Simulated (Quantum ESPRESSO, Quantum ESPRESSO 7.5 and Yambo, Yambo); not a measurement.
# WSeS (2H monolayer (Janus)): G0W0 with Yambo, start to end

Wanted: ground state, empty states, screening and self-energy for WSeS (2H monolayer (Janus)).

Calculated with Quantum ESPRESSO 7.5 and Yambo 5.3.0; PBE and many-body steps on it, plane waves.

**Experimental background.**

- Gap 1.84 eV: optical gap, neutral exciton emission from PL; photoluminescence; 300 K; monolayer (non-encapsulated monolayer on SiO2/Si) (“The Defects Genome of 2D Janus Transition Metal Dichalcogenides”, 2024, arxiv:2403.06165).

**1. Starting point**

The cell holds 3 atoms: 1 W, 1 S and 1 Se. Its edges and angles: a = 3.253 Å, b = 3.253 Å, c = 16.000 Å, α = 90.0°, β = 90.0°, γ = 120.0°. Vacuum lies along c.

As a file:

```cif
data_structure
_symmetry_space_group_name_H-M 'P 1'
_symmetry_Int_Tables_number 1
_cell_length_a 3.2528
_cell_length_b 3.2528
_cell_length_c 16.0000
_cell_angle_alpha 90.000
_cell_angle_beta 90.000
_cell_angle_gamma 120.000
_cell_volume 146.61
loop_
_atom_site_label
_atom_site_type_symbol
_atom_site_fract_x
_atom_site_fract_y
_atom_site_fract_z
_atom_site_occupancy
W1 W 0.33333 0.66667 0.50369 1
S2 S 0.66667 0.33333 0.59975 1
Se3 Se 0.66667 0.33333 0.39656 1
```

The structure was relaxed with PBE. The runs that relaxed it are not among those shown. Spin-orbit coupling is left out unless a step names it.

**2. Ground state**

This step: Quantum ESPRESSO 7.5; DFT, PBE, plane waves, norm-conserving pseudopotentials.

The ground-state density comes first.

pw.in

```
&control
  calculation = 'scf'
  prefix = 'x'
  outdir = 'o'
  pseudo_dir = 'pseudo'
/
&system
  ibrav = 0
  nat = 3
  ntyp = 3
  ecutwfc = 104.0
  nbnd = 27
  force_symmorphic = .true.
/
&electrons
  conv_thr = 1e-10
  electron_maxstep = 80
  mixing_beta = 0.5
/
ATOMIC_SPECIES
  W 183.84 W.upf
  S 32.06 S.upf
  Se 78.971 Se.upf
CELL_PARAMETERS angstrom
  3.2527571204 -0.0000000001 0.0000000000
  -1.6263785601 2.8169702987 0.0000000000
  0.0000000000 0.0000000000 16.0000000000
ATOMIC_POSITIONS crystal
  W 0.3333333333 0.6666666667 0.5036943760
  S 0.6666666667 0.3333333333 0.5997470333
  Se 0.6666666667 0.3333333333 0.3965585907
K_POINTS automatic
  12 12 1 0 0 0
```

On the command line:

```sh
$ OMP_NUM_THREADS=1 mpirun -n 8 pw.x -nk 8 -in pw.in > pw.out
```

Output:

```text
Program PWSCF v.7.5 starts

     This program is part of the open-source Quantum ESPRESSO suite
     for quantum simulation of materials; please cite
         "P. Giannozzi et al., J. Phys.:Condens. Matter 21 395502 (2009);
         "P. Giannozzi et al., J. Phys.:Condens. Matter 29 465901 (2017);
         "P. Giannozzi et al., J. Chem. Phys. 152 154105 (2020);
     in publications or presentations arising from this work. More details at
     Message from routine setup:
     using ibrav=0 with symmetry is DISCOURAGED, use correct ibrav instead

     G-vector sticks info

     bravais-lattice index     =            0
     lattice parameter (alat)  =       6.1468  a.u.
     unit-cell volume          =     989.3512 (a.u.)^3
     number of atoms/cell      =            3
     number of atomic types    =            3
     number of electrons       =        44.00
     number of Kohn-Sham states=           27
     kinetic-energy cutoff     =     104.0000  Ry
     charge density cutoff     =     416.0000  Ry
     scf convergence threshold =      1.0E-10
     mixing beta               =       0.5000
     number of iterations used =            8  plain     mixing
     Exchange-correlation= PBE
                           (   1   4   3   4   0   0   0)

     celldm(1)=   6.146820  celldm(2)=   0.000000  celldm(3)=   0.000000
     celldm(4)=   0.000000  celldm(5)=   0.000000  celldm(6)=   0.000000

     crystal axes: (cart. coord. in units of alat)
               a(1) = (   1.000000  -0.000000   0.000000 )
               a(2) = (  -0.500000   0.866025   0.000000 )
               a(3) = (   0.000000   0.000000   4.918904 )

     reciprocal axes: (cart. coord. in units 2 pi/alat)
               b(1) = (  1.000000  0.577350 -0.000000 )
               b(2) = (  0.000000  1.154701 -0.000000 )
               b(3) = ( -0.000000 -0.000000  0.203297 )
     Pseudo is Norm-conserving + core correction, Zval = 14.0
     Generated using ONCVPSP code by D. R. Hamann
     Using radial grid of 1396 points,  8 beta functions with:
     Pseudo is Norm-conserving + core correction, Zval =  6.0
     Generated using ONCVPSP code by D. R. Hamann
     Using radial grid of 1146 points,  6 beta functions with:
     Pseudo is Norm-conserving + core correction, Zval = 24.0
     Generated using ONCVPSP code by D. R. Hamann
     Using radial grid of 1214 points,  6 beta functions with:
     W                14.00   183.84000     W ( 1.00)
     S                 6.00    32.06000     S ( 1.00)
     Se               24.00    78.97100     Se( 1.00)

      6 Sym. Ops. (no inversion) found

   Cartesian axes

     site n.     atom                  positions (alat units)
         1        W      tau(   1) = (  -0.0000000   0.5773503   2.4776243  )
         2        S      tau(   2) = (   0.5000000   0.2886751   2.9500981  )
         3        Se     tau(   3) = (   0.5000000   0.2886751   1.9506336  )

     number of k points=    19
                       cart. coord. in units 2pi/alat
        k(    1) = (   0.0000000   0.0000000   0.0000000), wk =   0.0138889
        k(    2) = (   0.0000000   0.0962250   0.0000000), wk =   0.0833333
        k(    3) = (   0.0000000   0.1924501   0.0000000), wk =   0.0833333
        k(    4) = (   0.0000000   0.2886751   0.0000000), wk =   0.0833333
        k(    5) = (   0.0000000   0.3849002   0.0000000), wk =   0.0833333
        k(    6) = (   0.0000000   0.4811252   0.0000000), wk =   0.0833333
        k(    7) = (  -0.0000000  -0.5773503   0.0000000), wk =   0.0416667
        k(    8) = (   0.0833333   0.1443376   0.0000000), wk =   0.0833333
        k(    9) = (   0.0833333   0.2405626   0.0000000), wk =   0.1666667
        k(   10) = (   0.0833333   0.3367877   0.0000000), wk =   0.1666667
     [... 7 further rows ...]
        k(   18) = (   0.2500000   0.5292377   0.0000000), wk =   0.1666667
        k(   19) = (   0.3333333   0.5773503   0.0000000), wk =   0.0277778

     Dense  grid:   141497 G-vectors     FFT dimensions: (  40,  40, 200)

     Initial potential from superposition of free atoms

     starting charge      43.9994, renormalised to      44.0000
     Starting wfcs are   27 randomized atomic wfcs

     per-process dynamical memory:   109.7 Mb

     Self-consistent Calculation

     iteration #  1     ecut=   104.00 Ry     beta= 0.50

     Threshold (ethr) on eigenvalues was too large:
     Diagonalizing with lowered threshold

     total energy              =    -850.42916785 Ry
     estimated scf accuracy    <       0.09945426 Ry

     iteration #  2     ecut=   104.00 Ry     beta= 0.50

     total energy              =    -850.41542424 Ry
     estimated scf accuracy    <       0.19003751 Ry

     iteration #  3     ecut=   104.00 Ry     beta= 0.50

     total energy              =    -850.44923470 Ry
     estimated scf accuracy    <       0.05610266 Ry

     iteration #  4     ecut=   104.00 Ry     beta= 0.50

     total energy              =    -850.45465187 Ry
     estimated scf accuracy    <       0.00201908 Ry

     iteration #  5     ecut=   104.00 Ry     beta= 0.50

     total energy              =    -850.45501079 Ry
     estimated scf accuracy    <       0.00248703 Ry

     iteration #  6     ecut=   104.00 Ry     beta= 0.50

     total energy              =    -850.45527760 Ry
     estimated scf accuracy    <       0.00006080 Ry

     iteration #  7     ecut=   104.00 Ry     beta= 0.50

     total energy              =    -850.45529243 Ry
     estimated scf accuracy    <       0.00000722 Ry

     iteration #  8     ecut=   104.00 Ry     beta= 0.50

     total energy              =    -850.45529341 Ry
     estimated scf accuracy    <       0.00000043 Ry

     iteration #  9     ecut=   104.00 Ry     beta= 0.50

     total energy              =    -850.45529355 Ry
     estimated scf accuracy    <       0.00000006 Ry

     iteration # 10     ecut=   104.00 Ry     beta= 0.50

     total energy              =    -850.45529355 Ry
     estimated scf accuracy    <          2.8E-09 Ry

     iteration # 11     ecut=   104.00 Ry     beta= 0.50

     End of self-consistent calculation

          k = 0.0000 0.0000 0.0000 ( 17583 PWs)   bands (ev):

  -206.3350-145.8336-145.8336-145.7891 -72.5245 -46.0288 -46.0288 -45.9900
   -45.9900 -45.9763 -36.7493 -36.6164 -36.6164 -13.1995 -11.7206  -4.6531
    -1.1558  -1.1558  -0.6773   0.2607   0.2607   1.4630   4.4249   4.4249
     4.6612   4.6612   5.8026

          k = 0.0000 0.0962 0.0000 ( 17633 PWs)   bands (ev):

  -206.3350-145.8336-145.8336-145.7891 -72.5237 -46.0288 -46.0284 -45.9902
   -45.9901 -45.9761 -36.7459 -36.6343 -36.6206 -13.0929 -11.6727  -4.5210
    -1.4821  -1.0776  -0.8417   0.1132   0.2507   1.4175   4.2368   4.3196
     4.4813   4.6774   6.0370

          k = 0.0000 0.1925 0.0000 ( 17645 PWs)   bands (ev):

  -206.3350-145.8336-145.8336-145.7891 -72.5215 -46.0288 -46.0275 -45.9905
   -45.9902 -45.9757 -36.7368 -36.6827 -36.6319 -12.7877 -11.5368  -4.1589
    -2.1648  -1.3687  -0.9379  -0.1450   0.1124   1.1833   3.7122   4.2414
     4.2729   5.0884   6.4704

          k = 0.0000 0.2887 0.0000 ( 17667 PWs)   bands (ev):

     [... further k-points ...]

     highest occupied, lowest unoccupied level (ev):     1.5290    3.2243

!    total energy              =    -850.45529356 Ry
     estimated scf accuracy    <          5.4E-11 Ry

     The total energy is the sum of the following terms:
     one-electron contribution =   -2606.37280587 Ry
     hartree contribution      =    1271.25331440 Ry
     xc contribution           =     -97.21373531 Ry
     ewald contribution        =     581.87793323 Ry

     convergence has been achieved in  11 iterations

     XML data file, charge density, pseudopotentials, collected wavefunctions

=------------------------------------------------------------------------------=
   JOB DONE.
=------------------------------------------------------------------------------=
```

Wall time 35 s (8 MPI ranks of Arm Neoverse V2, shared host); peak memory 1.4 GiB; 4.1 min of CPU time.

This step gave:

* total energy: -11571.0337 eV
* gap: 1.695 eV
* k of the valence top: 0.3333, 0.3333, 0
* k of the conduction bottom: 0.3333, 0.3333, 0
* least direct gap: 1.695 eV

The gap is direct, at (0.333, 0.333, 0.000).

**3. Empty states on the mesh, 6×6×1 mesh, 90 bands**

The sums over transitions need many empty states on a uniform mesh; this step solves for them.

pw.in, as its differences from that of step 2:

```diff
@@ -1,3 +1,3 @@
 &control
-  calculation = 'scf'
+  calculation = 'nscf'
   prefix = 'x'
@@ -11,3 +11,3 @@
   ecutwfc = 104.0
-  nbnd = 27
+  nbnd = 90
   force_symmorphic = .true.
@@ -15,5 +15,6 @@
 &electrons
-  conv_thr = 1e-10
+  conv_thr = 1e-9
   electron_maxstep = 80
-  mixing_beta = 0.5
+  diago_full_acc = .true.
+  diago_thr_init = 5e-6
 /
@@ -32,2 +33,2 @@
 K_POINTS automatic
-  12 12 1 0 0 0
+  6 6 1 0 0 0
```

On the command line:

```sh
$ OMP_NUM_THREADS=1 mpirun -n 8 pw.x -nk 4 -in pw.in > pw.out
```

Output:

```text
[banner, memory and clock lines left out]
Program PWSCF v.7.5 starts

     Atomic positions and unit cell read from directory:
     o/x.save/

     Message from routine setup:
     using ibrav=0 with symmetry is DISCOURAGED, use correct ibrav instead

     bravais-lattice index     =            0
     lattice parameter (alat)  =       6.1468  a.u.
     unit-cell volume          =     989.3512 (a.u.)^3
     number of atoms/cell      =            3
     number of atomic types    =            3
     number of electrons       =        44.00
     number of Kohn-Sham states=           90
     kinetic-energy cutoff     =     104.0000  Ry
     charge density cutoff     =     416.0000  Ry
     Exchange-correlation= PBE
                           (   1   4   3   4   0   0   0)

     celldm(1)=   6.146820  celldm(2)=   0.000000  celldm(3)=   0.000000
     celldm(4)=   0.000000  celldm(5)=   0.000000  celldm(6)=   0.000000

     crystal axes: (cart. coord. in units of alat)
               a(1) = (   1.000000  -0.000000   0.000000 )
               a(2) = (  -0.500000   0.866025   0.000000 )
               a(3) = (   0.000000   0.000000   4.918904 )

     reciprocal axes: (cart. coord. in units 2 pi/alat)
               b(1) = (  1.000000  0.577350 -0.000000 )
               b(2) = (  0.000000  1.154701 -0.000000 )
               b(3) = ( -0.000000 -0.000000  0.203297 )
     Pseudo is Norm-conserving + core correction, Zval = 14.0
     Generated using ONCVPSP code by D. R. Hamann
     Using radial grid of 1396 points,  8 beta functions with:
     Pseudo is Norm-conserving + core correction, Zval =  6.0
     Generated using ONCVPSP code by D. R. Hamann
     Using radial grid of 1146 points,  6 beta functions with:
     Pseudo is Norm-conserving + core correction, Zval = 24.0
     Generated using ONCVPSP code by D. R. Hamann
     Using radial grid of 1214 points,  6 beta functions with:
     W                14.00   183.84000     W ( 1.00)
     S                 6.00    32.06000     S ( 1.00)
     Se               24.00    78.97100     Se( 1.00)

      6 Sym. Ops. (no inversion) found

   Cartesian axes

     site n.     atom                  positions (alat units)
         1        W      tau(   1) = (  -0.0000000   0.5773503   2.4776243  )
         2        S      tau(   2) = (   0.5000000   0.2886751   2.9500981  )
         3        Se     tau(   3) = (   0.5000000   0.2886751   1.9506336  )

     number of k points=     7
                       cart. coord. in units 2pi/alat
        k(    1) = (   0.0000000   0.0000000   0.0000000), wk =   0.0555556
        k(    2) = (   0.0000000   0.1924501   0.0000000), wk =   0.3333333
        k(    3) = (   0.0000000   0.3849002   0.0000000), wk =   0.3333333
        k(    4) = (  -0.0000000  -0.5773503   0.0000000), wk =   0.1666667
        k(    5) = (   0.1666667   0.2886751   0.0000000), wk =   0.3333333
        k(    6) = (   0.1666667   0.4811252   0.0000000), wk =   0.6666667
        k(    7) = (   0.3333333   0.5773503   0.0000000), wk =   0.1111111

     Dense  grid:   141497 G-vectors     FFT dimensions: (  40,  40, 200)

     The potential is recalculated from file :
     o/x.save/charge-density

     Starting wfcs are   27 randomized atomic wfcs +   63 random wfcs

     Band Structure Calculation

     End of band structure calculation

          k = 0.0000 0.0000 0.0000 ( 17583 PWs)   bands (ev):

  -206.3350-145.8336-145.8336-145.7891 -72.5245 -46.0288 -46.0288 -45.9901
   -45.9901 -45.9763 -36.7494 -36.6165 -36.6165 -13.1996 -11.7206  -4.6531
    -1.1558  -1.1558  -0.6773   0.2607   0.2607   1.4630   4.4249   4.4249
     4.6612   4.6612   5.8023   6.6159   6.7173   7.9296   9.6832   9.9977
[...]
32.5724  32.9403

          k = 0.0000 0.1925 0.0000 ( 17645 PWs)   bands (ev):

  -206.3350-145.8337-145.8336-145.7891 -72.5215 -46.0288 -46.0275 -45.9906
[...]
33.5365  33.6195

          k = 0.0000 0.3849 0.0000 ( 17727 PWs)   bands (ev):

  -206.3350-145.8337-145.8337-145.7891 -72.5156 -46.0289 -46.0250 -45.9916
[...]
29.4069  29.5719  29.6952  30.4733  30.5514  30.9267  31.3238  32.1047
    32.1913  32.5606  33.3258  33.3454  33.9996  34.0631  34.0933  34.4371
    34.6096  35.1564

          k =-0.0000-0.5774 0.0000 ( 17688 PWs)   bands (ev):

     [... further k-points ...]

     highest occupied, lowest unoccupied level (ev):     1.5289    3.2243

     XML data file, pseudopotentials, collected wavefunctions
```

Elapsed: 18 s, on 8 MPI ranks; peak memory 1.1 GiB; 2.2 min of CPU time.

This step gave:

- gap: 1.695 eV
- k of the valence top: 0.3333, 0.3333, 0
- k of the conduction bottom: 0.3333, 0.3333, 0
- least direct gap: 1.695 eV
- k points computed: 7
- lowest point of the top converged band, above the valence top: 31.41 eV

On this mesh the gap is 1.695 eV.

(Part 1 of 2 ends here.)

[Paths, hosts, dates, memory and timing lines, banners, echoed tables and standing remarks are left out of the program output.]

[Logs are printed without paths, hosts, clocks, repeated set-up lines and the standing remarks that a program may print on its own settings, such as how far it seeks lower states.]

[Runs of the session that timed out or met a known fault of the program may be left out.]

[Hosts, paths, dates, database ids (printed as entryN), source tags and the programs' standing remarks are cut or masked in the printed files.]
